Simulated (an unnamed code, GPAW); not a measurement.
# Optical response of a layer of TiO2 (model structure), part 2 of 2

Aim: how much light one layer of TiO2 (model structure) absorbs, and at which energies. The cell was made here by substitution or stacking, whether or not such a phase is known. The cell is first relaxed with the unnamed code.

GPAW 26.7.0; DFT, RPBE, plane-wave PAW (GPAW data sets), scalar-relativistic, RPA, optical limit.

So far: The starting structure; Relaxation.

### Step 3. Ground state

First the ground state: is it a metal or has it a gap?

This step: DFT, RPBE, plane-wave PAW (GPAW data sets), scalar-relativistic, ground state (GPAW 26.7.0).

The cell differs from the one that the last finished run ended in (c 28.145 → 18.031 Å).

The input, gs.py:

```python
from ase import Atoms
from ase.dft.bandgap import bandgap
from gpaw import GPAW, PW, FermiDirac

atoms = Atoms(['Ti', 'O', 'O'],
              cell=[[3.011681122668, -0.000000005012, 0.000000000000],
                    [1.505840565674, 2.608192357822, 0.000000000000],
                    [0.000000000000, 0.000000000000, 18.030746670000]],
              scaled_positions=[[0.333333333333, 0.333333333333, 0.500000000000],
                                [1.000000000000, 0.000000000000, 0.446223923000],
                                [0.666666666667, 0.666666666667, 0.553776077000]],
              pbc=[True, True, False])
atoms.calc = GPAW(mode=PW(450), xc='RPBE', kpts={'size': (9, 9, 1), 'gamma': True},
                  occupations=FermiDirac(0.05), maxiter=150, txt='gs.txt')
print('energy (eV)', atoms.get_potential_energy())
print('Fermi level (eV)', atoms.calc.get_fermi_level())
print('valence electrons', atoms.calc.get_number_of_electrons())
print('gap (eV)', bandgap(atoms.calc, output=None)[0])
print('direct gap (eV)', bandgap(atoms.calc, direct=True, output=None)[0])
atoms.calc.write('gs.gpw')
```

Launch:

```
> OMP_NUM_THREADS=1 python gs.py
```

Numbers of over 12 decimals in the logs are rounded to 6 here.

Output:

```text
__  _  _
 | _ |_)|_||  |
 |__||  | ||/\| - 26.7.0

Versions:
  Python: 3.12.14
  ASE:    3.29.0
  Numpy:  2.5.5
  Scipy:  1.18.1
  Libxc:  7.0.0

Input parameters:
  mode=PW(ecut=450.000000),
  kpts=MonkhorstPack(size=(9, 9, 1), gamma=True),
  maxiter=150,
  occupations=Occupations(name='fermi-dirac', width=0.05, fixmagmom=False),
  xc=XC(name='RPBE')

Diagonalizing LCAO Hamiltonian
Converting LCAO to pw mode

             O
        Ti

           O

Atoms  # Å, Bohr magnetons
|   | symbol |        x |         y |        z |    initial magnetic moments |
| 0 |     Ti | 1.505841 |  0.869397 | 9.015373 | ( 0.0000,  0.0000,  0.0000) |
| 1 |      O | 3.011681 | -0.000000 | 8.045751 | ( 0.0000,  0.0000,  0.0000) |
| 2 |      O | 3.011681 |  1.738795 | 9.984996 | ( 0.0000,  0.0000,  0.0000) |

Unit cell  # Å
| periodic |        x |         y |         z |   lengths |    angles |
|      yes | 3.011681 | -0.000000 |  0.000000 |  3.011681 | 90.000000 |
|      yes | 1.505841 |  2.608192 |  0.000000 |  3.011681 | 90.000000 |
|       no | 0.000000 |  0.000000 | 18.030747 | 18.030747 | 60.000000 |

Number of symmetries: 6
Symmetry operations  # r_c * U_cc + t_c -> r_c
|   | kind |            matrix            |
| 0 |  E   |  1, 0, 0,  0, 1, 0,  0, 0, 1 |
| 1 |  σ   |  1,-1, 0,  0,-1, 0,  0, 0, 1 |
| 2 |  σ   |  0, 1, 0,  1, 0, 0,  0, 0, 1 |
| 3 |  C3  |  0,-1, 0,  1,-1, 0,  0, 0, 1 |
| 4 |  C3  | -1, 1, 0, -1, 0, 0,  0, 0, 1 |
| 5 |  σ   | -1, 0, 0, -1, 1, 0,  0, 0, 1 |

BZ-sampling:
  Number of BZ points: 81
  Number of IBZ points: 12

  Monkhorst-Pack size: [9, 9, 1]
  Monkhorst-Pack shift: [0, 0, 0]

K-points  # in reciprocal-cell coordinates
|     |                                coordinates |     weight |
|   0 | (  0.00000000,   0.00000000,   0.00000000) | 0.01234568 |
|   1 | (  0.11111111,   0.11111111,   0.00000000) | 0.07407407 |
|   2 | (  0.22222222,   0.11111111,   0.00000000) | 0.07407407 |
|   3 | (  0.22222222,   0.22222222,   0.00000000) | 0.07407407 |
|   4 | (  0.33333333,  -0.33333333,   0.00000000) | 0.02469136 |
|   5 | (  0.33333333,   0.22222222,   0.00000000) | 0.14814815 |
|   6 | (  0.33333333,   0.33333333,   0.00000000) | 0.07407407 |
|   7 | (  0.44444444,  -0.22222222,   0.00000000) | 0.14814815 |
|   8 | (  0.44444444,  -0.11111111,   0.00000000) | 0.07407407 |
|   9 | (  0.44444444,   0.22222222,   0.00000000) | 0.07407407 |
| ... |                                            |            |
|  11 | (  0.44444444,   0.44444444,   0.00000000) | 0.07407407 |

Plane wave coefficients: 3091
Cutoff: 450.000000 eV

Spin-components: 1 (collinear spins)
Bands:           19
Projectors:      16
Spin-degeneracy: 2
Datatype:        complex128

Parallelization:
  kpt:    1
  domain: 1
  band:   1

Density:
  Valence electrons: 24.0
  Components: 1
  Grid points: [15 15 90]
  Charge: 0.0  # |e|

Potential:
  Grid points: [15 15 90]

species:
  Ti:
    name:    Titanium
    id:
    Z:       22.0
    valence: 12
    core:    10
    charge:  0.0  # [|e|]
    compensation charges:
      type: gauss
      rc: 0.38  # [Å]
      lmax: 2
    cutoffs:
      filter: 2.23  # [Å]
      core: 1.02  # [Å]
    projectors
    | kind |    occ | energy [eV] | rcut [Å] |
    |   3s |  2.000 |     -62.726 |    1.270 |
    |   4s |  2.000 |      -4.420 |    1.270 |
    |   3p |  6.000 |     -38.898 |    1.058 |
    |   4p |  0.000 |      -1.472 |    1.058 |
    |   3d |  2.000 |      -4.207 |    1.058 |
    |    d |        |      23.004 |    1.058 |

    Using partial waves for Ti as LCAO basis

  O:
    name:    Oxygen
    id:
    Z:       8.0
    valence: 6
    core:    2
    charge:  0.0  # [|e|]
    compensation charges:
      type: gauss
      rc: 0.21  # [Å]
      lmax: 2
    cutoffs:
      filter: 1.17  # [Å]
      core: 0.83  # [Å]
    projectors
    | kind |    occ | energy [eV] | rcut [Å] |
    |   2s |  2.000 |     -24.041 |    0.688 |
    |   2p |  4.000 |      -8.984 |    0.598 |
    |    s |        |       3.170 |    0.688 |
    |    p |        |      18.228 |    0.598 |
    |    d |        |       0.000 |    0.619 |

    Using partial waves for O as LCAO basis

Reference energy: -27314.745281  # eV

eigensolver:
  PPCG
  Converge bands: occupied
  niter=2

density mixing:
  MSR1-Mixer
  Pratt-step length: 0.05
  Maximum mixing coefficient: 0.75
  Old densities: 10
  SVD Regularization: 0.005
  Good broyden scale: 1.0
  Trust region scale: 1.0
  Backstep threshold: 4.0
  History deletion threshold: 6.0
  Fourier metric: weight=20.0, sigma=0.015

occupation numbers:
  Fermi-Dirac:
    width: 0.0500  # eV

poisson solver:
  ecut: 3600.000000  # eV

xc functional:
  name: RPBE with 2 nearest neighbor stencil

convergence criteria:
- Maximum [total energy] change in last 3 cyles: 0.0005 eV / valence electron
- Maximum integral of absolute [dens]ity change: 0.0001 electrons / valence electron
- Maximum integral of absolute [eigenst]ate change: 4e-08 eV^2 / valence electron
maximum number of iterations: 150

SCF iterations
|iter     |      energy | eigst |  dens |
|iter:   1||  -26.863154 | -0.19 |       |
|iter:   2||  -25.505067 | -1.80 | -0.80 |
|iter:   3||  -23.040102 | -0.71 | -0.86 |
|iter:   4||  -22.870076 | -1.78 | -1.34 |
|iter:   5||  -22.858785 | -2.26 | -1.54 |
|iter:   6||  -22.853296 | -3.01 | -1.97 |
|iter:   7||  -22.853663c| -4.04 | -2.69 |
|iter:   8||  -22.853698c| -4.80 | -3.29 |
|iter:   9||  -22.853703c| -5.28 | -3.73 |
|iter:  10||  -22.853703c| -5.85 | -4.54c|
|iter:  11||  -22.853703c| -6.31 | -5.19c|
|iter:  12||  -22.853703c| -6.82 | -5.72c|
|iter:  13||  -22.853703c| -7.28 | -6.19c|
|iter:  14||  -22.853703c| -7.64c| -6.71c|

Converged in 14 steps
Energy contributions relative to reference atoms: (reference = -27314.745281)

Energy contributions:
  Kinetic:          15.470728
  Coulomb:         -19.164472
  Zero:              0.122499
  External:          0.000000
  Xc:              -19.282458
  Entropy:          -0.000000
  Spinorbit:         0.000000
  ----------------------------
  Free energy:     -22.853703
  Extrapolated:    -22.853703

dipole moment: (-15.011900, -8.667125, 0.000004)  # |e|*Ang

Fermi level: -4.162
Eigenvalues  # (at kpt = [0.000, 0.000, 0.000])
| band index |      eig [eV] | occ [0-2] |
|          0 |       -61.760 |     2.000 |
|        ... |               |           |
|          4 |       -22.739 |     2.000 |
|          5 |       -21.077 |     2.000 |
|          6 |        -8.749 |     2.000 |
|          7 |        -8.731 |     2.000 |
|          8 |        -8.730 |     2.000 |
|          9 |        -5.821 |     2.000 |
|         10 |        -5.398 |     2.000 |
|         11 |        -5.397 |     2.000 |
|         12 |        -2.530 |     0.000 |
|         13 |        -2.529 |     0.000 |
|         14 |        -0.875 |     0.000 |
|         15 |         1.527 |     0.000 |
|         16 |         1.528 |     0.000 |
|         17 |         1.957 |     0.000 |
|         18 |         2.433 |     0.000 |

Gap: 2.729 eV
Transition (v -> c):
  (s=0, k=5, n=11, [0.33, 0.22, 0.00]) -> (s=0, k=0, n=12, [0.00, 0.00, 0.00])
Direct/indirect transitions are different
Direct gap: 2.867 eV
Transition at: (s=0, k=0, n=11, [0.00, 0.00, 0.00])
vacuum-level: 2.946  # V

--- standard output ---
energy (eV) -22.853703
Fermi level (eV) -4.162449
valence electrons 24.0
gap (eV) 2.728938
direct gap (eV) 2.866576
```

Read-outs, printed or worked out from the files:

| Property | Result |
| --- | --- |
| energy | -22.85 eV |
| Fermi energy | -4.162 eV |
| gap on the k-mesh | 2.729 eV |
| direct gap on the mesh | 2.867 eV |
| electrons | 24 |

There is a gap, 2.73 eV on this mesh (points off the mesh can give less), so no carriers' term is needed.

### Step 4. Bands for the response

The response needs many more empty bands than the density does.

This step: DFT, RPBE, plane-wave PAW (GPAW data sets), scalar-relativistic, bands at fixed density (GPAW 26.7.0).

The input, nscf.py:

```python
from ase.dft.bandgap import bandgap
from gpaw import GPAW, FermiDirac

calc = GPAW('gs.gpw').fixed_density(kpts={'size': (24, 24, 1), 'gamma': True}, nbands=48, convergence={'bands': 42},
                                    occupations=FermiDirac(0.001), txt='nscf.txt')
print('gap (eV)', bandgap(calc, output=None)[0])
print('direct gap (eV)', bandgap(calc, direct=True, output=None)[0])
print('top band over the Fermi level (eV)', min(calc.get_eigenvalues(kpt=k)[41] for k in range(len(calc.get_ibz_k_points()))) - calc.get_fermi_level())
calc.write('full.gpw', mode='all')
```

Launch:

```
> OMP_NUM_THREADS=1 python nscf.py
```

Output:

```text
Diagonalizing LCAO Hamiltonian
Converting LCAO to pw mode
convergence criteria:
- Maximum integral of absolute [eigenst]ate change: 4e-08 eV^2 / valence electron
maximum number of iterations: 150

SCF iterations
|iter     |      energy | eigst |  dens |
|iter:   1||             | +3.32 |       |
|iter:   2||             | +1.90 |       |
|iter:   3||             | +0.92 |       |
|iter:   4||             | -0.18 |       |
|iter:   5||             | -1.23 |       |
|iter:   6||             | -2.07 |       |
|iter:   7||             | -2.82 |       |
|iter:   8||             | -3.54 |       |
|iter:   9||             | -4.18 |       |
|iter:  10||             | -4.66 |       |
|iter:  11||             | -5.22 |       |
|iter:  12||             | -5.81 |       |
|iter:  13||             | -6.46 |       |
|iter:  14||             | -7.06 |       |
|iter:  15||             | -7.58c|       |
SCF steps: 15
  __  _  _
 | _ |_)|_||  |
 |__||  | ||/\| - 26.7.0

Versions:
  Python: 3.12.14
  ASE:    3.29.0
  Numpy:  2.5.5
  Scipy:  1.18.1
  Libxc:  7.0.0

Input parameters:
  mode=PW(ecut=450.000000),
  convergence={'bands': 42},
  gpts=array([15, 15, 90]),
  kpts=MonkhorstPack(size=(24, 24, 1), gamma=True),
  maxiter=150,
  nbands=48,
  occupations=Occupations(name='fermi-dirac', width=0.001, fixmagmom=False),
  parallel={},
  xc=XC(name='RPBE')

--- standard output ---
gap (eV) 2.686592
direct gap (eV) 2.866576
top band over the Fermi level (eV) 20.294177
```

Read-outs, printed or worked out from the files:

```
gap on the k-mesh : 2.687 eV
```

### Step 5. Dielectric function, RPA

Transitions between filled and empty bands, summed over the zone, give the optical response, so mesh, band count and broadening shape it.

The induced potential is part of this response.

This step: DFT, RPBE, plane-wave PAW (GPAW data sets), scalar-relativistic, RPA, optical limit (GPAW 26.7.0).

The input, df.py:

```python
from gpaw.response.df import DielectricFunction

df = DielectricFunction('full.gpw', frequencies={'type': 'nonlinear', 'domega0': 0.03, 'omega2': 8},
                        ecut=80,
                        eta=0.1,
                        nbands=42,
                        truncation='2D',
                        txt='df.txt')
for direction in ['x', 'z']:
    df.get_polarizability(xc='RPA', direction=direction, filename=f'df_{direction}.csv')
```

Launch:

```
> OMP_NUM_THREADS=1 python df.py
```

Output:

```text
Using integrator: PointIntegrator
NonLinearFrequencyDescriptor(from 0.000 to 85.358 eV, 526 points)
Nonperiodic BCs:  [False False  True]
Using integrator: PointIntegrator
NonLinearFrequencyDescriptor(from 0.000 to 85.358 eV, 526 points)
Nonperiodic BCs:  [False False  True]

Calculating chi0 body with:
    Ground state adapter containing:
    Number of spins: 1
    Number of kpoints: 576
    Number of irreducible kpoints: 61
    Number of completely occupied states: 12
    Number of partially occupied states: 12

    Linear response parametrization:
    q_c: [0.0, 0.0, 0.0]
    Number of frequency points: 526
    Planewave cutoff: 80.0
    Number of bands: 42
    Number of planewaves: 231
    Broadening (eta): 0.1

Integrating chi0 body.

Symmetries of q_c:
    Direct symmetries (Uq -> q): 6
    Indirect symmetries (TUq -> q): 6
In total 12 allowed symmetries.

61 groups of equivalent kpoints. 89.409722% reduction.

Integral kind: spectral function

Calculating chi0 optical extensions with:
    Ground state adapter containing:
    Number of spins: 1
    Number of kpoints: 576
    Number of irreducible kpoints: 61
    Number of completely occupied states: 12
    Number of partially occupied states: 12

    Linear response parametrization:
    Number of frequency points: 526
    Planewave cutoff: 80.0
    Number of bands: 42
    Number of planewaves: 231
    Broadening (eta): 0.1
Integrating chi0 head and wings.

Symmetries of q_c:
    Direct symmetries (Uq -> q): 6
    Indirect symmetries (TUq -> q): 6
In total 12 allowed symmetries.

61 groups of equivalent kpoints. 89.409722% reduction.

Integral kind: spectral function wings
```

This step gave:

```
static polarisability along x : 1.970 Å
strongest absorbance peak     : 6.976 eV
peak absorbance               : 14.27 %
```

The absorbance of the free sheet, E ∥ x has structure finer than the step of the table below, so its rows give means over 1 eV, whole bins alone (the curve runs from 0 to 19.9 eV). Peaks (eV: height): 4.3: 9.18, 7.0: 14.3, 7.8: 11.3, 9.5: 5.85, 17.8: 5.12.

Values under the direct gap are tails of Lorentzian lines. The absorbance of the free sheet, E ∥ x by photon energy; means over each step:

```tsv
photon energy (eV)	absorbance of the free sheet, E ∥ x (%)
1	0.0130
2	0.0901
3	2.13
4	5.93
5	7.02
6	10.1
7	12.0
8	7.53
9	4.38
10	2.55
11	1.19
12	1.41
13	1.99
14	2.50
15	3.46
16	3.66
17	4.13
18	4.76
19	4.55
```

The Im polarisability per area has structure finer than the step of the table below, so its rows give means over 0.5 eV, whole bins alone (the curve runs from 0 to 19.9 eV). Peaks (eV: height): E ∥ x 3.64: 2.29, 4.33: 3.67, 5.37: 2.55, 6.99: 3.77, 7.79: 2.58; E ∥ z 11.79: 0.338, 15.05: 0.238, 17.94: 0.168, 19.81: 0.201.

Values under the direct gap are tails of Lorentzian lines. The Im polarisability per area by photon energy; means over each step:

```tsv
photon energy (eV)	E ∥ x (Å)	E ∥ z (Å)
0.5	0.00811	7.3e-5
1.0	0.0179	1.5e-4
1.5	0.0323	2.3e-4
2.0	0.0603	3.2e-4
2.5	0.165	4.4e-4
3.0	1.14	7.5e-4
3.5	2.00	0.00146
4.0	2.12	0.00218
4.5	3.02	0.00385
5.0	2.27	0.00528
5.5	2.26	0.00812
6.0	3.15	0.00830
6.5	3.32	0.0122
7.0	3.42	0.0108
7.5	2.25	0.0189
8.0	1.63	0.0605
8.5	0.979	0.0452
9.0	0.699	0.0532
9.5	0.798	0.0434
10.0	0.360	0.0360
10.5	0.216	0.0589
11.0	0.170	0.0999
11.5	0.157	0.222
12.0	0.187	0.314
12.5	0.227	0.191
13.0	0.237	0.149
13.5	0.262	0.158
14.0	0.293	0.183
14.5	0.325	0.176
15.0	0.384	0.221
15.5	0.395	0.194
16.0	0.369	0.132
16.5	0.362	0.133
17.0	0.404	0.127
17.5	0.420	0.137
18.0	0.444	0.153
18.5	0.418	0.132
19.0	0.388	0.147
19.5	0.374	0.180
```

Re polarisability per area against photon energy:

```tsv
photon energy (eV)	E ∥ x (Å)	E ∥ z (Å)
0.0	1.97	0.210
0.5	1.99	0.210
1.0	2.05	0.211
1.5	2.17	0.212
2.0	2.39	0.213
2.5	2.83	0.215
3.0	3.46	0.217
3.5	2.94	0.221
4.0	2.78	0.224
4.5	1.09	0.228
5.0	1.09	0.231
5.5	1.02	0.238
6.0	0.938	0.241
6.5	0.311	0.248
7.0	-0.909	0.252
7.5	-1.14	0.283
8.0	-1.96	0.262
8.5	-1.23	0.262
9.0	-0.999	0.277
9.5	-1.03	0.262
10.0	-0.917	0.296
10.5	-0.675	0.331
11.0	-0.485	0.381
11.5	-0.340	0.388
12.0	-0.190	0.252
12.5	-0.155	0.162
13.0	-0.120	0.196
13.5	-0.0818	0.232
14.0	-0.0430	0.216
14.5	0.00439	0.205
15.0	0.0246	0.200
15.5	-0.0371	0.113
16.0	-0.0899	0.138
16.5	-0.0299	0.164
17.0	-0.0600	0.167
17.5	-0.0551	0.190
18.0	-0.115	0.166
18.5	-0.147	0.193
19.0	-0.144	0.206
19.5	-0.176	0.208
```

### Step 6. Outcome

| Property | Result |
| --- | --- |
| static polarisability along x | 1.97 Å |
| strongest absorbance peak | 6.98 eV |
| peak absorbance | 14.3 % |

In words: At this level (RPBE, RPA) the TiO2 sheet has a static in-plane polarisability of 1.97 Å and absorbs 0.1 % of green light at normal incidence. In the base run the highest peak of the absorbance is 14.3 % of normally incident light, at 6.98 eV (E ∥ x, up to 20 eV). On the mesh the gap is 2.69 eV and the least direct gap 2.87 eV, so on this mesh the band edges lie at different points. Excitons and phonon-assisted transitions are missing; RPBE gaps are as a rule too small, which pulls the onset down and the polarisability up. The sum runs over mesh points, so small or evenly spaced maxima can still be ripples of the mesh. GPAW gives the polarisability directly, with the Coulomb interaction cut off across the sheet. In this version of GPAW the matrix elements of the optical limit are incomplete, which can lower ε − 1 by up to a tenth where first-row anions or d states rule, and shift it by more in d metals.

[Machine, clock and banner lines and Python warnings are left out of the logs.]

[Logs are printed without paths, hosts, clocks, repeated set-up lines and the standing remarks that a program may print on its own settings, such as how far it seeks lower states.]

[Hosts, paths, dates, database ids (printed as entryN), source tags and the programs' standing remarks are cut or masked in the printed files.]
